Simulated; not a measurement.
## Th3N4 (R-3m): the host for defect calculations

Aim: the runs on the perfect crystal Th3N4 (R-3m) that a defect calculation needs first.

Main program and level: unnamed code; plane-wave PAW DFT, PBEsol; relaxation of the defect-free supercell from random displacements, a test of the host's stability; PAW set soft_1.

**1. Starting point**

The cell holds 63 atoms: 27 Th and 36 N. Cell: a = 11.562 Å, b = 11.562 Å, c = 9.244 Å, α = 78.0°, β = 78.0°, γ = 60.0°.

Structure file:

```xyz
63
Lattice="-5.7810 10.0130 0.0000 -11.5620 0.0000 0.0000 -1.9270 1.1126 8.9722" Properties=species:S:1:pos:R:3 pbc="T T T"
Th    0.0000    0.0000    0.0000
Th   -5.7810    3.3377    5.9838
Th   -1.9270    1.1126    2.9884
N    -5.7810    3.3377    3.5640
N    -1.9270    1.1126    5.4081
N    -3.8540    2.2251    1.1757
N    -3.8540    2.2251    7.7964
Th   -3.8540    0.0000    0.0000
Th   -9.6350    3.3377    5.9838
Th   -5.7810    1.1126    2.9884
N    -9.6350    3.3377    3.5640
N    -5.7810    1.1126    5.4081
N    -7.7080    2.2251    1.1757
N    -7.7080    2.2251    7.7964
Th   -7.7080    0.0000    0.0000
Th  -13.4890    3.3377    5.9838
Th   -9.6350    1.1126    2.9884
N   -13.4890    3.3377    3.5640
N    -9.6350    1.1126    5.4081
N   -11.5620    2.2251    1.1757
N   -11.5620    2.2251    7.7964
Th   -1.9270    3.3377    0.0000
Th   -7.7080    6.6753    5.9838
Th   -3.8540    4.4502    2.9884
N    -7.7080    6.6753    3.5640
N    -3.8540    4.4502    5.4081
N    -5.7810    5.5628    1.1757
N    -5.7810    5.5628    7.7964
Th   -5.7810    3.3377    0.0000
Th  -11.5620    6.6753    5.9838
Th   -7.7080    4.4502    2.9884
N   -11.5620    6.6753    3.5640
N    -7.7080    4.4502    5.4081
N    -9.6350    5.5628    1.1757
N    -9.6350    5.5628    7.7964
Th   -9.6350    3.3377    0.0000
Th  -15.4160    6.6753    5.9838
Th  -11.5620    4.4502    2.9884
N   -15.4160    6.6753    3.5640
N   -11.5620    4.4502    5.4081
N   -13.4890    5.5628    1.1757
N   -13.4890    5.5628    7.7964
Th   -3.8540    6.6753    0.0000
Th   -9.6350   10.0130    5.9838
Th   -5.7810    7.7879    2.9884
N    -9.6350   10.0130    3.5640
N    -5.7810    7.7879    5.4081
N    -7.7080    8.9004    1.1757
N    -7.7080    8.9004    7.7964
Th   -7.7080    6.6753    0.0000
Th  -13.4890   10.0130    5.9838
Th   -9.6350    7.7879    2.9884
N   -13.4890   10.0130    3.5640
N    -9.6350    7.7879    5.4081
N   -11.5620    8.9004    1.1757
N   -11.5620    8.9004    7.7964
Th  -11.5620    6.6753    0.0000
Th  -17.3430   10.0130    5.9838
Th  -13.4890    7.7879    2.9884
N   -17.3430   10.0130    3.5640
N   -13.4890    7.7879    5.4081
N   -15.4160    8.9004    1.1757
N   -15.4160    8.9004    7.7964
```

**2. Defect free supercell relaxed from displaced atoms**

The input displaces the atoms at random before the relaxation, so that it can leave a symmetric saddle if there is one.

The input, pristine.rattled/input.yaml:

```yaml
crystal:
  lattice:
    - [-5.781010359, 10.0130036608, -1.82e-08]
    - [-11.562020718, 0.0, 0.0]
    - [-1.927003453, 1.1125559787, 8.9721732847]
  atoms:
    - { symbol: Th, position: [0.0, 0.0, 0.0] }
    - { symbol: Th, position: [0.2592304047, 0.2592304047, 0.6669263575] }
    - { symbol: Th, position: [0.0741029286, 0.0741029286, 0.3330736425] }
    - { symbol: "N", position: [0.2891965458, 0.2891965458, 0.3972310879] }
    - { symbol: "N", position: [0.0441367875, 0.0441367875, 0.6027689121] }
    - { symbol: "N", position: [0.2076618491, 0.2076618491, 0.1310433583] }
    - { symbol: "N", position: [0.1256714843, 0.1256714843, 0.8689566417] }
    - { symbol: Th, position: [0.0, 0.3333333333, 0.0] }
    - { symbol: Th, position: [0.2592304047, 0.5925637381, 0.6669263575] }
    - { symbol: Th, position: [0.0741029286, 0.4074362619, 0.3330736425] }
    - { symbol: "N", position: [0.2891965458, 0.6225298791, 0.3972310879] }
    - { symbol: "N", position: [0.0441367875, 0.3774701209, 0.6027689121] }
    - { symbol: "N", position: [0.2076618491, 0.5409951824, 0.1310433583] }
    - { symbol: "N", position: [0.1256714843, 0.4590048176, 0.8689566417] }
    - { symbol: Th, position: [0.0, 0.6666666667, 0.0] }
    - { symbol: Th, position: [0.2592304047, 0.9258970714, 0.6669263575] }
    - { symbol: Th, position: [0.0741029286, 0.7407695953, 0.3330736425] }
    - { symbol: "N", position: [0.2891965458, 0.9558632125, 0.3972310879] }
    - { symbol: "N", position: [0.0441367875, 0.7108034542, 0.6027689121] }
    - { symbol: "N", position: [0.2076618491, 0.8743285157, 0.1310433583] }
    - { symbol: "N", position: [0.1256714843, 0.7923381509, 0.8689566417] }
    - { symbol: Th, position: [0.3333333333, 0.0, 0.0] }
    - { symbol: Th, position: [0.5925637381, 0.2592304047, 0.6669263575] }
    - { symbol: Th, position: [0.4074362619, 0.0741029286, 0.3330736425] }
    - { symbol: "N", position: [0.6225298791, 0.2891965458, 0.3972310879] }
    - { symbol: "N", position: [0.3774701209, 0.0441367875, 0.6027689121] }
    - { symbol: "N", position: [0.5409951824, 0.2076618491, 0.1310433583] }
    - { symbol: "N", position: [0.4590048176, 0.1256714843, 0.8689566417] }
    - { symbol: Th, position: [0.3333333333, 0.3333333333, 0.0] }
    - { symbol: Th, position: [0.5925637381, 0.5925637381, 0.6669263575] }
    - { symbol: Th, position: [0.4074362619, 0.4074362619, 0.3330736425] }
    - { symbol: "N", position: [0.6225298791, 0.6225298791, 0.3972310879] }
    - { symbol: "N", position: [0.3774701209, 0.3774701209, 0.6027689121] }
    - { symbol: "N", position: [0.5409951824, 0.5409951824, 0.1310433583] }
    - { symbol: "N", position: [0.4590048176, 0.4590048176, 0.8689566417] }
    - { symbol: Th, position: [0.3333333333, 0.6666666667, 0.0] }
    - { symbol: Th, position: [0.5925637381, 0.9258970714, 0.6669263575] }
    - { symbol: Th, position: [0.4074362619, 0.7407695953, 0.3330736425] }
    - { symbol: "N", position: [0.6225298791, 0.9558632125, 0.3972310879] }
    - { symbol: "N", position: [0.3774701209, 0.7108034542, 0.6027689121] }
    - { symbol: "N", position: [0.5409951824, 0.8743285157, 0.1310433583] }
    - { symbol: "N", position: [0.4590048176, 0.7923381509, 0.8689566417] }
    - { symbol: Th, position: [0.6666666667, 0.0, 0.0] }
    - { symbol: Th, position: [0.9258970714, 0.2592304047, 0.6669263575] }
    - { symbol: Th, position: [0.7407695953, 0.0741029286, 0.3330736425] }
    - { symbol: "N", position: [0.9558632125, 0.2891965458, 0.3972310879] }
    - { symbol: "N", position: [0.7108034542, 0.0441367875, 0.6027689121] }
    - { symbol: "N", position: [0.8743285157, 0.2076618491, 0.1310433583] }
    - { symbol: "N", position: [0.7923381509, 0.1256714843, 0.8689566417] }
    - { symbol: Th, position: [0.6666666667, 0.3333333333, 0.0] }
    - { symbol: Th, position: [0.9258970714, 0.5925637381, 0.6669263575] }
    - { symbol: Th, position: [0.7407695953, 0.4074362619, 0.3330736425] }
    - { symbol: "N", position: [0.9558632125, 0.6225298791, 0.3972310879] }
    - { symbol: "N", position: [0.7108034542, 0.3774701209, 0.6027689121] }
    - { symbol: "N", position: [0.8743285157, 0.5409951824, 0.1310433583] }
    - { symbol: "N", position: [0.7923381509, 0.4590048176, 0.8689566417] }
    - { symbol: Th, position: [0.6666666667, 0.6666666667, 0.0] }
    - { symbol: Th, position: [0.9258970714, 0.9258970714, 0.6669263575] }
    - { symbol: Th, position: [0.7407695953, 0.7407695953, 0.3330736425] }
    - { symbol: "N", position: [0.9558632125, 0.9558632125, 0.3972310879] }
    - { symbol: "N", position: [0.7108034542, 0.7108034542, 0.6027689121] }
    - { symbol: "N", position: [0.8743285157, 0.8743285157, 0.1310433583] }
    - { symbol: "N", position: [0.7923381509, 0.7923381509, 0.8689566417] }
basis:
  ecutwfc: 420
  xc_grid: 2
hamiltonian:
  xc: pbesol
  pseudopotentials: { kind: paw, paw: { folder: soft_1 }, xc_functional: pbe }
kpoints:
  mp_grid: { grid: [1, 1, 1] }
scf:
  occupations: { method: fermi_dirac, width: 0.01 }
  max_iter: 100
  lower_state_search: "off"
output:
  forces: true
relax:
  f_tol: 0.015
  max_steps: 120
  random_displacement: { amplitude: 0.06, seed: 1466 }
checkpoint:
  write: "../pristine.rattled.run"
  compress: false
  write_wavefunctions: false
  write_every: 100000
```

Run with:

```sh
$ dft run input.yaml --threads 8 --pin off --max-ram 15073MiB --backend cpu --events-out ev --progress --plain --runs-dir out
```

Numbers of over 12 decimals in the logs are rounded to 6 here.

Output:

```text
[... repeated set-up lines and file paths are left out, and long positions are rounded to six places ...]
Engine: dft, x86_64-unknown-linux-gnu
Pseudopotentials: kind: paw
Pseudopotential: Th, paw, valence charge 12, recommended cutoff 420 eV (normal), soft_1/Th.paw
Pseudopotential: N, paw, valence charge 5, recommended cutoff 420 eV (normal), soft_1/N.paw
Functional definition: PBEsol
  exchange = pbesol_x
  correlation = pbesol_c
Crystal: 63 atoms, lattice volume = 1038.713 Å³
Basis set: ecut = 420 eV, 20313 PW (Γ), exchange–correlation on 160×160×128 points (8 copies of the dense FFT grid, shifted against one another)
Bands: 315, of which v1, the nominal top of the filled ones, is band 252 counted from 1 (251 counted from 0)
Symmetry: 1 space group operations
k-points: 1
Non-local potential: Th, projectors of the file, l = 0: 3, l = 1: 2, l = 2: 2, l = 3: 3
Non-local potential: N, projectors of the file, l = 0: 2, l = 1: 2, l = 2: 1
PAW form: soft (Blöchl's): semilocal exchange-correlation on the pseudo side does not see the compensation charge
PAW frozen core: Th, regenerated for the run's functional, and the local potential with it (the file was generated under x = pbe(κ = 0.804, μ = 0.219515), c = pbe(β = 0.066725))
PAW frozen core: N, regenerated for the run's functional, and the local potential with it (the file was generated under x = pbe(κ = 0.804, μ = 0.219515), c = pbe(β = 0.066725))
PAW one-centre angular grid: Th, 590 points (default); XC on 64 Gauss nodes
PAW one-centre angular grid: N, 110 points (default); XC on 64 Gauss nodes
Initial density: superposition of atomic densities (chi_scale 0.1, normalization cell, long waves kept (reshape's long-wave potential 0.15 eV rms))
Initial wavefunctions: pseudopotential atomic-orbital guess
Functional: x = pbesol(κ = 0.804, μ = 0.123457), c = pbesol(β = 0.046)
SCF iter   1: F=—  HF=-366406.642229 eV  |F-HF|=—  |Δ(HF+E_count)|=         —  Δρ=5.91e-2  dr2=5.21e1  ethr=3.10e-3  ⟨swp⟩=5.0  Hψ=1270  notcnv=0  defer=28
preconditioner: auto → Resta (q_TF=auto, 2.419 Å⁻¹)  ε∞=5.2  [insulator: Δε(μ)=2.202 eV  Ē_g=11.878 eV  σ=0.010 eV  W_gap=1.00  n_scr=248 (ndim 8)  ℏωp=24.4 eV  f_vac=0.000  D(μ)=0.00/eV (n_scr^D=0)  ε∞_Penn≈5.2]
SCF iter   2: F=—  HF=-366396.594754 eV  |F-HF|=—  |Δ(HF+E_count)|=    1.00e1  Δρ=3.25e-2  dr2=8.05e0  ethr=3.10e-3  ⟨swp⟩=2.0  Hψ=592  notcnv=0  defer=57
SCF iter   3: F=—  HF=-366395.220393 eV  |F-HF|=—  |Δ(HF+E_count)|=    1.37e0  Δρ=1.52e-2  dr2=2.81e0  ethr=1.60e-3  ⟨swp⟩=2.0  Hψ=371  notcnv=0  defer=57
SCF iter   4: F=—  HF=-366394.789811 eV  |F-HF|=—  |Δ(HF+E_count)|=   4.31e-1  Δρ=5.18e-3  dr2=3.17e-1  ethr=5.57e-4  ⟨swp⟩=2.0  Hψ=372  notcnv=0  defer=57
SCF iter   5: F=—  HF=-366394.747291 eV  |F-HF|=—  |Δ(HF+E_count)|=   4.25e-2  Δρ=1.82e-3  dr2=3.67e-2  ethr=6.28e-5  ⟨swp⟩=2.0  Hψ=408  notcnv=0  defer=57
SCF iter   6: F=—  HF=-366394.751859 eV  |F-HF|=—  |Δ(HF+E_count)|=   4.57e-3  Δρ=5.20e-4  dr2=3.53e-3  ethr=7.27e-6  ⟨swp⟩=2.0  Hψ=465  notcnv=0  defer=57
SCF iter   7: F=—  HF=-366394.753957 eV  |F-HF|=—  |Δ(HF+E_count)|=   2.10e-3  Δρ=3.39e-4  dr2=1.51e-3  ethr=7.01e-7  ⟨swp⟩=2.0  Hψ=401  notcnv=0  defer=57
SCF iter   8: F=—  HF=-366394.753765 eV  |F-HF|=—  |Δ(HF+E_count)|=   1.92e-4  Δρ=7.44e-5  dr2=5.94e-5  ethr=3.00e-7  ⟨swp⟩=2.0  Hψ=397  notcnv=0  defer=57
SCF iter   9: F=—  HF=-366394.753787 eV  |F-HF|=—  |Δ(HF+E_count)|=   2.20e-5  Δρ=3.12e-5  dr2=1.43e-5  ethr=1.18e-8  ⟨swp⟩=2.0  Hψ=398  notcnv=0  defer=57
SCF iter  10: F=-366394.753785 eV  HF=-366394.753787 eV  |F-HF|=1.45e-6  |Δ(HF+E_count)|=   9.21e-8  Δρ=1.37e-5  dr2=2.27e-6  ethr=1.12e-9  ⟨swp⟩=4.0  Hψ=885  notcnv=0
SCF 1 converged in 10 iterations: F = -366394.753785 eV  dr2 = 2.27e-6
  greatest PAW one-centre occupation: 0.980 electrons in one spin orbital (limit 2), on the Th atom at site 1 (counted from 0), in its partial waves of l = 0
relax step   1: F+E_penalty+E_count = -366394.75378532 eV  Δ(F+E_penalty+E_count) = +0.000e0 eV  max|allowed force component| = 1.524e0 eV/Å  Δτ_max = 0.0000 Å  (10 SCF iters, dr2 threshold 5.63e-6 eV, accepted)
[...]
relax step   2: F+E_penalty+E_count = -366393.63283232 eV  Δ(F+E_penalty+E_count) = +1.121e0 eV  max|allowed force component| = 3.125e0 eV/Å  Δτ_max = 0.1946 Å  (7 SCF iters, dr2 threshold 1.00e-4 eV, rejected (line search))
relax step   3: F+E_penalty+E_count = -366395.91229534 eV  Δ(F+E_penalty+E_count) = -1.159e0 eV  max|allowed force component| = 5.023e-2 eV/Å  Δτ_max = 0.0766 Å  (9 SCF iters, accepted)
relax step   4: F+E_penalty+E_count = -366395.80770616 eV  Δ(F+E_penalty+E_count) = +1.046e-1 eV  max|allowed force component| = 3.088e-1 eV/Å  Δτ_max = 0.0485 Å  (8 SCF iters, rejected (line search))
relax step   5: F+E_penalty+E_count = -366395.91593617 eV  Δ(F+E_penalty+E_count) = -3.641e-3 eV  max|allowed force component| = 2.238e-2 eV/Å  Δτ_max = 0.0118 Å  (8 SCF iters, accepted)
relax step   6: F+E_penalty+E_count = -366395.91686772 eV  Δ(F+E_penalty+E_count) = -9.316e-4 eV  max|allowed force component| = 1.560e-2 eV/Å  Δτ_max = 0.0097 Å  (7 SCF iters, accepted)
[...]
E_hartree    = 4032.186093
  E_xc         = -18169.189348
  E_vxc        = -7558.030371  (∫ρ·V_xc dr)
  E_paw        = -319597.416065  (= ΣΔE_a)
  E_vpaw       = -2027.446965  (= ΣTr[D̂ρ^β])
  E_aug_tail   = 0.030012  (compensation charges beyond the density's cutoff)
  E_ewald      = -35349.661373
  E_core_change = 4.713440  (= ΣΔE_core)
  E_smearing   = -0.000000  (= −TS)
  E_closure    = 0.000000  (closes the sum)
  Σ components = -366395.917093   (vs F -366395.917093, Δ=0.00e0)
--- Forces (eV/Å), atoms counted from 1 ---
  atom   1  Th    -0.00139319    -0.00087207     0.00078838
  atom   2  Th     0.00163043    -0.00227809    -0.00176866
  atom   3  Th    -0.00025975     0.00159851    -0.00142627
  atom   4  N     -0.00139233     0.00054944    -0.00192656
  atom   5  N     -0.00154237     0.00055790     0.00010078
  atom   6  N     -0.00089153     0.00181939     0.00097322
  atom   7  N     -0.00075653     0.00113691    -0.00017541
  atom   8  Th     0.00029103     0.00023366     0.00172951
  atom   9  Th     0.00072308     0.00001997    -0.00313704
  atom  10  Th     0.00099711    -0.00040100    -0.00099568
  atom  11  N     -0.00167701     0.00021736     0.00050159
  atom  12  N      0.00070253    -0.00003218     0.00072531
  atom  13  N      0.00000125     0.00077435     0.00102372
  atom  14  N     -0.00016948     0.00203566     0.00033856
  atom  15  Th     0.00111359     0.00298348     0.00276376
  atom  16  Th    -0.00128779    -0.00521202    -0.00351928
  atom  17  Th     0.00070402     0.00174263    -0.00248833
  atom  18  N      0.00055940     0.00104770    -0.00043247
  atom  19  N      0.00064916    -0.00015440     0.00207777
  atom  20  N      0.00124713     0.00106924    -0.00002074
  atom  21  N      0.00080870     0.00123932     0.00009327
  atom  22  Th    -0.00135034    -0.00293741     0.00353831
  atom  23  Th     0.00017566     0.00331703    -0.00129799
  atom  24  Th     0.00008309     0.00115601     0.00112544
[...]
atom  56  N      0.00065032     0.00059600    -0.00070526
  atom  57  Th     0.00395154     0.00114541     0.00433177
  atom  58  Th    -0.00226190    -0.00234984    -0.00280323
  atom  59  Th     0.00032082    -0.00191404     0.00106215
  atom  60  N     -0.00046347     0.00033166    -0.00099757
  atom  61  N      0.00059362     0.00100294    -0.00192652
  atom  62  N      0.00153992     0.00192233     0.00011172
  atom  63  N     -0.00125283    -0.00022640     0.00059830
  max |Σ_I F_I| component: 1.25e-4 eV/Å
--- Relaxed structure (8 steps of the walk, 5 accepted, 0 SCFs on fresh bases) ---
  F+E_penalty+E_count = -366395.91709311 eV   max|allowed force component| = 5.745e-3 eV/Å
  atoms:
    - { symbol: Th, position: [-0.000579, 0.000418, -0.000545] }
    - { symbol: Th, position: [0.259136, 0.260082, 0.666061] }
    - { symbol: Th, position: [0.073117, 0.074066, 0.332843] }
    - { symbol: N, position: [0.288259, 0.289201, 0.395741] }
    - { symbol: N, position: [0.043996, 0.044885, 0.603158] }
    - { symbol: N, position: [0.207252, 0.208251, 0.129238] }
    - { symbol: N, position: [0.124930, 0.125955, 0.869466] }
    - { symbol: Th, position: [-0.000567, 0.333763, -0.000565] }
    - { symbol: Th, position: [0.259111, 0.593375, 0.666068] }
    - { symbol: Th, position: [0.073129, 0.407459, 0.332844] }
    - { symbol: N, position: [0.288280, 0.622479, 0.395665] }
    - { symbol: N, position: [0.043988, 0.378336, 0.603141] }
    - { symbol: N, position: [0.207245, 0.541521, 0.129284] }
    - { symbol: N, position: [0.124921, 0.459358, 0.869473] }
    - { symbol: Th, position: [-0.000586, 0.667103, -0.000545] }
    - { symbol: Th, position: [0.259130, 0.926752, 0.666089] }
    - { symbol: Th, position: [0.073107, 0.740770, 0.332861] }
    - { symbol: N, position: [0.288255, 0.955950, 0.395717] }
    - { symbol: N, position: [0.044018, 0.711622, 0.603094] }
    - { symbol: N, position: [0.207231, 0.874934, 0.129391] }
    - { symbol: N, position: [0.124930, 0.792629, 0.869583] }
    - { symbol: Th, position: [0.332793, 0.000434, -0.000616] }
    - { symbol: Th, position: [0.592480, 0.260089, 0.666073] }
    - { symbol: Th, position: [0.406496, 0.074082, 0.332817] }
    - { symbol: N, position: [0.621659, 0.289208, 0.395811] }
    - { symbol: N, position: [0.377354, 0.044950, 0.603176] }
    - { symbol: N, position: [0.540662, 0.208168, 0.129365] }
    - { symbol: N, position: [0.458246, 0.126007, 0.869528] }
    - { symbol: Th, position: [0.332766, 0.333741, -0.000597] }
    - { symbol: Th, position: [0.592316, 0.593422, 0.666059] }
    - { symbol: Th, position: [0.406536, 0.407353, 0.332823] }
    - { symbol: N, position: [0.621474, 0.622545, 0.395738] }
    - { symbol: N, position: [0.377375, 0.378236, 0.603140] }
    - { symbol: N, position: [0.540658, 0.541478, 0.129246] }
    - { symbol: N, position: [0.458303, 0.459371, 0.869374] }
    - { symbol: Th, position: [0.332753, 0.667085, -0.000554] }
    - { symbol: Th, position: [0.592458, 0.926679, 0.666063] }
    - { symbol: Th, position: [0.406374, 0.740806, 0.332812] }
    - { symbol: N, position: [0.621627, 0.955803, 0.395809] }
    - { symbol: N, position: [0.377200, 0.711689, 0.603088] }
    - { symbol: N, position: [0.540609, 0.874897, 0.129290] }
    - { symbol: N, position: [0.458247, 0.792631, 0.869484] }
    - { symbol: Th, position: [0.666135, 0.000416, -0.000664] }
    - { symbol: Th, position: [0.925863, 0.260043, 0.666083] }
    - { symbol: Th, position: [0.739755, 0.074088, 0.332834] }
[...]
- { symbol: Th, position: [0.666153, 0.333780, -0.000648] }
    - { symbol: Th, position: [0.925747, 0.593447, 0.666098] }
    - { symbol: Th, position: [0.739862, 0.407401, 0.332824] }
    - { symbol: N, position: [0.954872, 0.622625, 0.395722] }
    - { symbol: N, position: [0.710744, 0.378281, 0.603213] }
    - { symbol: N, position: [0.873846, 0.541556, 0.129450] }
    - { symbol: N, position: [0.791703, 0.459280, 0.869582] }
    - { symbol: Th, position: [0.666108, 0.667085, -0.000629] }
    - { symbol: Th, position: [0.925779, 0.926722, 0.666088] }
    - { symbol: Th, position: [0.739757, 0.740709, 0.332824] }
    - { symbol: N, position: [0.954860, 0.955899, 0.395744] }
    - { symbol: N, position: [0.710603, 0.711533, 0.603218] }
    - { symbol: N, position: [0.873780, 0.874996, 0.129299] }
    - { symbol: N, position: [0.791726, 0.792497, 0.869456] }
[key lines of the parts left out:]
SCF converged after 6 iterations
Free energy (F): -366395.917093 eV
Fermi energy:    14.906809 eV
```

It took 18 s on 8 threads of Intel Xeon 6975P-C (Granite Rapids), shared host; peak memory 1.5 GiB; 1.9 min of CPU time.

Relaxation path:

| step | energy less that of the first step (eV) | largest force component (eV/Å) |
| --- | --- | --- |
| 1 | 0.0000 | 1.5244 |
| 2 | 1.1210 | 3.1250 |
| 3 | -1.1585 | 0.0502 |
| 4 | -1.0539 | 0.3088 |
| 5 | -1.1622 | 0.0224 |
| 6 | -1.1631 | 0.0156 |
| 7 | -1.1618 | 0.0357 |
| 8 | -1.1633 | 0.0057 |

Relaxation steps 2, 4, 7 were tried and not accepted.

The atoms that moved most (Å, from the sites as typed, ahead of the random displacement, the mean shift of all atoms taken out):

```csv
atom,dx,dy,dz,length
N54,-0.009,0.006,0.009,0.014
N32,0.009,-0.006,-0.008,0.014
N11,0.009,-0.005,-0.009,0.014
N26,-0.009,0.005,0.009,0.014
N12,-0.009,0.005,0.008,0.014
N47,-0.008,0.005,0.009,0.013
N60,0.009,-0.006,-0.008,0.013
N33,-0.008,0.006,0.008,0.013
```

The relaxation ends 18 meV an atom lower than the displaced start, with a largest force component of 0.0057 eV/Å.

**3. What came out**

| Item | Value |
| --- | --- |
| symmetric supercell less the displaced and relaxed one | 0.000 eV |

What this shows: The energy fell by 1.163 eV from the randomly displaced start; against the sites as typed, N54 ends farthest off, by 0.01 Å, once the mean shift is taken out. The displaced cell ends within 0.01 eV of the symmetric one, so no lower structure shows in this supercell. All at zero temperature.

[Logs are printed without paths, hosts, clocks, repeated set-up lines and the standing remarks that a program may print on its own settings, such as how far it seeks lower states.]

[Hosts, paths, dates, database ids (printed as entryN), source tags and the programs' standing remarks are cut or masked in the printed files.]

[Runs of the host that timed out are not shown.]

[For some hosts the program warned that the k-mesh of the response run may be too coarse for force constants and the static dielectric constant; such warnings are not always shown.]
